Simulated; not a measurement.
# From HSE06 to G0W0: GaN (F-43m), part 2 of 3

Aim: the quasiparticle gap of GaN (F-43m), starting from HSE06.

HSE06, then G0W0 on it, plane waves, PAW. Known limits of the many-body steps: finite bands, screening cutoff and k mesh; no spin-orbit coupling in G0W0; d shells not analysed.

So far. Step 2 (The starting point: HSE06): Over mesh and listed points the gap is 2.961 eV, direct, at k = Γ.

In doubt: masses and optical values from hybrid runs of this build are listed as unsure, which bears on the screening that GW takes from such a start.

**3. G0W0 on the 10×10×10 mesh**

G0W0 replaces the xc potential by a self-energy built once from the orbitals of the start. Levels are corrected in the window of bands that the input names, at points of the mesh.

This step: G0W0 on HSE06, plane waves, PAW.

Input file input.yaml:

```yaml
crystal:
  lattice:
    - [0.0, 2.2535006075, 2.2535006075]
    - [2.2535006075, 0.0, 2.2535006075]
    - [2.2535006075, 2.2535006075, 0.0]
  atoms:
    - { symbol: Ga, position: [0.0, 0.0, 0.0] }
    - { symbol: "N", position: [0.75, 0.75, 0.75] }
kpoints:
  mp_grid: { grid: [10, 10, 10] }
hamiltonian:
  xc: hse06
  pseudopotentials: { kind: paw, source: dft }
scf:
  occupations: { method: fixed }
gw:
  n_empty_bands: 205
  ecut_chi: 250
  qp_bands: [v2, c2]
  qp_kpoints: band_edges
  screening: { model: contour_deformation }
```

Run with:

```
$ dft run input.yaml --threads 3 --pin off --max-ram 92160MiB --backend cuda --events-out ev --progress --plain --runs-dir out --devices 1 --max-vram 13GiB
```

Numbers of over 12 decimals in the logs are rounded to 6 here.

The program printed:

```text
GPUs: using 1 of 1 available (devices: 1).
[...]
GPU FFT provider: cuFFT
GPU libraries: cuBLAS 13.8.2, cuFFT 12.4.0, cuSOLVER 12.3.4
Crystal: 2 atoms, lattice volume = 22.888 Å³
Basis set: ecut = 1020 eV, 1687 PW (Γ)
Bands: 17, of which v1, the nominal top of the filled ones, is band 13 counted from 1 (12 counted from 0)
Symmetry: 24 space group operations
[...]
k-points: 47 of 1000 (time reversal used)
[...]
GPU buffer pool allocated for 64000 grid points (all kernels)
[...]
SCF iter   1: F=—  HF=-8799.304898 eV  |F-HF|=—  |Δ(HF+E_count)|=         —  Δρ=1.00e-1  dr2=2.19e0  ethr=1.00e-1  ⟨swp⟩=4.9  Hψ=2236  notcnv=0
[...]
SCF iter   5: F=-8798.882129 eV  HF=-8798.882382 eV  |F-HF|=2.52e-4  |Δ(HF+E_count)|=   5.45e-3  Δρ=2.47e-3  dr2=2.94e-4  ethr=6.93e-5  ⟨swp⟩=3.0  Hψ=2018  notcnv=0
SCF 1 stopped early in 5 iterations: F = -8798.882129 eV  dr2 = 2.94e-4
[...]
GPU FFT provider: cuFFT
GPU libraries: cuBLAS 13.8.2, cuFFT 12.4.0, cuSOLVER 12.3.4
[...]
GPU buffer pool allocated for 64000 grid points (all kernels)
[...]
Frozen-core exchange: fock
SCF iter   1: F=—  HF=-8799.397075 eV  |F-HF|=—  |Δ(HF+E_count)|=         —  Δρ=2.63e-2  dr2=6.13e-2  ethr=1.13e-5  ⟨swp⟩=5.2  Hψ=3624  notcnv=0
[...]
SCF iter   6: F=-8799.387566 eV  HF=-8799.387567 eV  |F-HF|=2.06e-7  |Δ(HF+E_count)|=   2.43e-5  Δρ=5.56e-5  dr2=2.08e-6  ethr=3.06e-7  ⟨swp⟩=3.1  Hψ=2188  notcnv=0
SCF 2 stopped early in 6 iterations: F = -8799.387566 eV  dr2 = 2.08e-6
hybrid outer 1: dexx = +9.704e-3 eV, tail = 1.29e-5 eV
GPU FFT provider: cuFFT
GPU libraries: cuBLAS 13.8.2, cuFFT 12.4.0, cuSOLVER 12.3.4
GPU buffer pool allocated for 64000 grid points (all kernels)
[...]
Frozen-core exchange: fock
SCF iter   1: F=—  HF=-8799.387373 eV  |F-HF|=—  |Δ(HF+E_count)|=         —  Δρ=1.54e-4  dr2=1.96e-6  ethr=2.48e-7  ⟨swp⟩=2.8  Hψ=1842  notcnv=0
[...]
SCF iter   2: F=-8799.387373 eV  HF=-8799.387373 eV  |F-HF|=3.83e-8  |Δ(HF+E_count)|=   2.57e-7  Δρ=2.68e-5  dr2=7.07e-8  ethr=2.27e-10  ⟨swp⟩=2.7  Hψ=4360  notcnv=0
SCF 3 converged in 2 iterations: F = -8799.387373 eV  dr2 = 7.07e-8
[...]
NSCF: frozen V_eff on 47 k-points
Exchange-term sweep: 0 of 47 (spin, k) points
Exchange-term sweep: 3 of 47 (spin, k) points
Exchange-term sweep: 5 of 47 (spin, k) points
Exchange-term sweep: 8 of 47 (spin, k) points
Exchange-term sweep: 10 of 47 (spin, k) points
Exchange-term sweep: 12 of 47 (spin, k) points
Exchange-term sweep: 15 of 47 (spin, k) points
Exchange-term sweep: 17 of 47 (spin, k) points
Exchange-term sweep: 19 of 47 (spin, k) points
Exchange-term sweep: 22 of 47 (spin, k) points
Exchange-term sweep: 24 of 47 (spin, k) points
Exchange-term sweep: 26 of 47 (spin, k) points
Exchange-term sweep: 29 of 47 (spin, k) points
Exchange-term sweep: 31 of 47 (spin, k) points
Exchange-term sweep: 33 of 47 (spin, k) points
Exchange-term sweep: 36 of 47 (spin, k) points
Exchange-term sweep: 38 of 47 (spin, k) points
Exchange-term sweep: 40 of 47 (spin, k) points
Exchange-term sweep: 43 of 47 (spin, k) points
Exchange-term sweep: 45 of 47 (spin, k) points
Exchange-term sweep: 47 of 47 (spin, k) points
G₀W₀ screening: q 1/47
[... further progress lines ...]
[...]
Free energy (F): -8799.387373 eV
Frozen-core exchange: fock
[...]
Internal energy: -8799.387373 eV  (E = F + TS)
E sigma→0 (E₀):  -8799.387373 eV
Fermi energy:    10.219756 eV
[...]
--- Band table (eV; the first three rows and the last of 47) ---
  k-point 0: bands = [... 9 lower, -5.1364, 10.2198, 10.2198, 10.2198, 13.1956, 22.1494]
  k-point 1: bands = [... 9 lower, -5.1377, 9.1267, 10.1055, 10.1055, 14.0287, 21.6470]
  k-point 2: bands = [... 9 lower, -5.1250, 7.1407, 9.8239, 9.8239, 15.2269, 20.8683]
  k-point 46: bands = [... 9 lower, -2.6368, 4.1234, 6.3253, 6.4499, 17.3078, 20.2635]
  guard bands above this table: 2 of the run's 17 bands. The solve was not asked for them (output.publish_guard_bands: true or output.eigenvalues: true publishes all)
--- G₀W₀: contour deformation, 7 samples at zero and on the imaginary axis and 4 off it, 1000 q-points, 205 empty bands' worth ---
  eigenvalues of the whole cell's RPA ε∞ on this k-mesh (on a slab, of 1 + 4πα/V) = 4.4799, 4.4799, 4.4799; static W/v taken at q = 0 is 0.223219
  bands read: the sum over 218 bands ends inside a degenerate multiplet in 2 slots, whose members it reads at an even weight; the widest, k=0: bands 217 to 219 (counted from 1) at 2/3 each
  gw.qp_kpoints: band_edges: 18 of 47 stored k-points solved, in 1 pass; an edge of the gap read off the rows below is read off those points alone
    valence top: of the k-points left out ik 7 came nearest to being solved in a further pass, in band 13 (counted from 1, as in the quasiparticle table): it holds the edge there only if its correction is more favourable than any solved in that band by at least 0.567 eV; those differ by 0.090 eV
    conduction bottom: of the k-points left out ik 28 came nearest to being solved in a further pass, in band 14 (counted from 1, as in the quasiparticle table): it holds the edge there only if its correction is more favourable than any solved in that band by at least 1.942 eV; those differ by 0.134 eV
    ik  band        ε_KS         Σx   Σc(E_QP)       V_xc       Z   E_QP_lin       E_QP  E_QP is
     0    12     10.2198   -23.5852     2.4518   -20.7719  0.7998     9.8573     9.8582  root
     0    13     10.2198   -23.5852     2.4518   -20.7719  0.7998     9.8573     9.8582  root
     0    14     13.1956   -10.9428    -3.7874   -14.8773  0.8332    13.3429    13.3427  root
     0    15     22.1494    -7.6138    -5.0749   -12.8855  0.8289    22.3465    22.3461  root
     1    12     10.1055   -23.4823     2.4789   -20.6356  0.7996     9.7367     9.7377  root
     1    13     10.1055   -23.4823     2.4789   -20.6356  0.7996     9.7367     9.7377  root
     1    14     14.0287   -11.4501    -3.7754   -15.3944  0.8272    14.1977    14.1975  root
     1    15     21.6470    -7.7362    -5.0795   -13.0056  0.8272    21.8373    21.8369  root
     2    12      9.8239   -23.2327     2.5395   -20.3129  0.7988     9.4425     9.4436  root
     2    13      9.8239   -23.2327     2.5395   -20.3129  0.7988     9.4425     9.4436  root
     2    14     15.2269   -10.7956    -4.1725   -15.1548  0.8242    15.4138    15.4136  root
     2    15     20.8683    -8.1400    -5.1218   -13.4382  0.8196    21.0449    21.0446  root
     3    12      9.5055   -22.9538     2.6003   -19.9623  0.7978     9.1131     9.1144  root
     3    13      9.5055   -22.9538     2.6003   -19.9623  0.7978     9.1131     9.1144  root
     3    14     15.9926   -10.0122    -4.4270   -14.6270  0.8286    16.1806    16.1803  root
     3    15     20.5250    -8.5117    -5.2851   -13.9381  0.8041    20.6665    20.6663  root
     4    12      9.2673   -22.7443     2.6421   -19.7046  0.7970     8.8684     8.8697  root
     4    13      9.2673   -22.7443     2.6421   -19.7046  0.7970     8.8684     8.8697  root
     4    14     16.2651    -9.6667    -4.4693   -14.3280  0.8351    16.4574    16.4571  root
     4    15     20.5676    -8.5325    -5.4823   -14.1058  0.7878    20.6588    20.6586  root
     5    12      9.1803   -22.6669     2.6567   -19.6105  0.7967     8.7792     8.7806  root
     5    13      9.1803   -22.6669     2.6567   -19.6105  0.7967     8.7792     8.7806  root
     5    14     16.3098    -9.6063    -4.4624   -14.2638  0.8375    16.5051    16.5048  root
     5    15     20.6299    -8.4628    -5.5551   -14.0866  0.7822    20.6987    20.6987  root
     6    12      9.8800   -23.2819     2.5197   -20.3846  0.7992     9.5014     9.5025  root
     6    13      9.8800   -23.2819     2.5197   -20.3846  0.7992     9.5014     9.5025  root
     6    14     14.2983   -11.5997    -3.7849   -15.5608  0.8250    14.4746    14.4744  root
     6    15     21.2907    -7.7129    -5.0001   -12.9127  0.8327    21.4907    21.4903  root
    13    12      8.9218   -22.4558     2.6681   -19.3776  0.7968     8.5101     8.5116  root
    13    13      9.8373   -23.2355     2.5411   -20.3144  0.7986     9.4561     9.4572  root
    13    14     16.0163   -10.6451    -4.3824   -15.2237  0.8202    16.2128    16.2125  root
    13    15     20.5817    -8.5753    -5.0982   -13.8621  0.8183    20.7706    20.7702  root
    14    12      9.5083   -22.9293     2.5778   -19.9591  0.7985     9.1145     9.1157  root
    14    13     10.0854   -23.4623     2.4903   -20.6025  0.7993     9.7148     9.7158  root
    14    14     14.9164   -11.2760    -4.0104   -15.4740  0.8228    15.1042    15.1040  root
    14    15     21.1069    -8.0737    -5.0505   -13.3225  0.8270    21.3055    21.3051  root
    20    12      7.0678   -21.4049     3.0014   -17.9667  0.7876     6.6287     6.6310  root
    20    13      9.1237   -22.6028     2.6633   -19.5360  0.7966     8.7188     8.7202  root
    20    14     18.0821   -10.2009    -4.9061   -15.3288  0.8156    18.3044    18.3039  root
    20    15     19.2370    -7.8778    -4.7781   -12.7659  0.8195    19.3470    19.3469  root
[...]
38    12      6.3125   -21.1135     3.1689   -17.5081  0.7817     5.8734     5.8760  root
    38    13      8.2610   -21.8385     2.7835   -18.6288  0.7941     7.8330     7.8347  root
    38    14     18.2905    -8.4044    -4.5154   -13.0516  0.8265    18.4224    18.4222  root
    38    15     19.0954    -9.9985    -5.1315   -15.3534  0.8090    19.3194    19.3189  root
    43    12      6.9571   -21.1442     3.0497   -17.6541  0.7867     6.5147     6.5168  root
    43    13      6.9578   -20.5229     2.9390   -17.1393  0.7881     6.5111     6.5133  root
    43    14     15.5432    -8.5220    -3.9633   -12.5968  0.8410    15.6548    15.6547  root
    43    15     19.0241    -9.5722    -4.7938   -14.6274  0.8308    19.2860    19.2855  root
    46    12      6.3253   -21.3350     3.2625   -17.6289  0.7819     5.8792     5.8817  root
    46    13      6.4499   -19.7671     2.9562   -16.3592  0.7855     5.9956     5.9982  root
    46    14     17.3078    -9.0559    -4.2775   -13.4749  0.8264    17.4494    17.4492  root
    46    15     20.2635   -10.7504    -5.4139   -16.4666  0.8042    20.5668    20.5659  root
```

Wall time 8.6 min (1 × NVIDIA H100 80GB HBM3 (shared by 6 runs) with 3 threads of AMD EPYC 7R13 (Zen 3), shared host); peak memory 11 GiB.

This step gave:

| Item | Value |
| --- | --- |
| bands summed | 218 |
| RPA ε∞ on this mesh (eigenvalues) | 4.480, 4.480, 4.480 |
| plane waves in the screening matrix | 181 |
| q-points in the mesh | 1000 |
| G0W0 gap over the corrected points | 3.485 eV |
| k of the valence top | 0, 0, 0 |
| k of the conduction bottom | 0, 0, 0 |
| starting gap on the mesh | 2.976 eV |
| Z at the valence top | 0.7998 |
| Z at the conduction bottom | 0.8332 |
| least direct G0W0 gap over the corrected points | 3.485 eV |

Over 18 of 47 irreducible mesh points the G0W0 gap is 3.485 eV, direct, at k = Γ. The HSE06 gap of this run on the mesh is 2.976 eV. The two states that bound the G0W0 gap lie that far apart at the start, so the correction of the gap is 3.485 − 2.976 = +0.509 eV. The start of this run differs from the step before in mesh (6×6×6 and 10×10×10), files (soft_1 PAW and hard PAW) and plane-wave cutoff (420 eV and 1020 eV).

Labels follow the order of the start: v1 is the top filled band, c1 the lowest empty one; levels that stay degenerate share a row, the window can cut a multiplet, doubted levels are not marked in this list, bands outside the window were not corrected, and the list may be a part of the corrected levels. Levels before and after the correction, in eV, zero at the valence-band top of each column:

```tsv
	conduction bottom	valence top
HSE06	2.98	0.00
G0W0	3.48	0.00
```

```tsv
	level	occupation	energy (eV)
HSE06	Γ v2-v1	2	0.000
HSE06	Γ c1	0	2.976
HSE06	Γ c2	0	11.930
G0W0	Γ v2-v1	2	0.000
G0W0	Γ c1	0	3.485
G0W0	Γ c2	0	12.488
```

The parts of the quasiparticle energy for the two states that bound the G0W0 gap, in eV on the run's own scale (QP = start + Σx + Σc − Vxc, with Σc at the quasiparticle energy):

```tsv
edge	k	band	start	Σx	Σc	Vxc	Z	QP
valence top	Γ	12	10.220	−23.585	2.452	−20.772	0.800	9.858
conduction bottom	Γ	14	13.196	−10.943	−3.787	−14.877	0.833	13.343
```

For a hybrid start, Vxc holds its share of exact exchange.

(Part 2 of 3 ends here.)

[Paths, hosts, dates, memory and timing lines, banners, echoed tables and standing remarks are left out of the program output.]

[Logs are printed without paths, hosts, clocks, repeated set-up lines and the standing remarks that a program may print on its own settings, such as how far it seeks lower states.]

[Runs of the session that timed out or met a known fault of the program may be left out.]

[Cells called generated may have been cut or substituted from an entry of the Crystallography Open Database or the Materials Project.]

[Hosts, paths, dates, database ids (printed as entryN), source tags and the programs' standing remarks are cut or masked in the printed files.]

[Where an RPA ε∞ is given, it is that of the G0W0 mesh and is not shown converged in it. Names of k-points follow the symmetry that the program found, which can be lower than the space group named. Band edges on a path are those of the sampled points; other points can move an edge, and change direct to indirect where valleys lie close.]

[Hybrid gaps are those of their k-mesh and are not shown converged in it.]
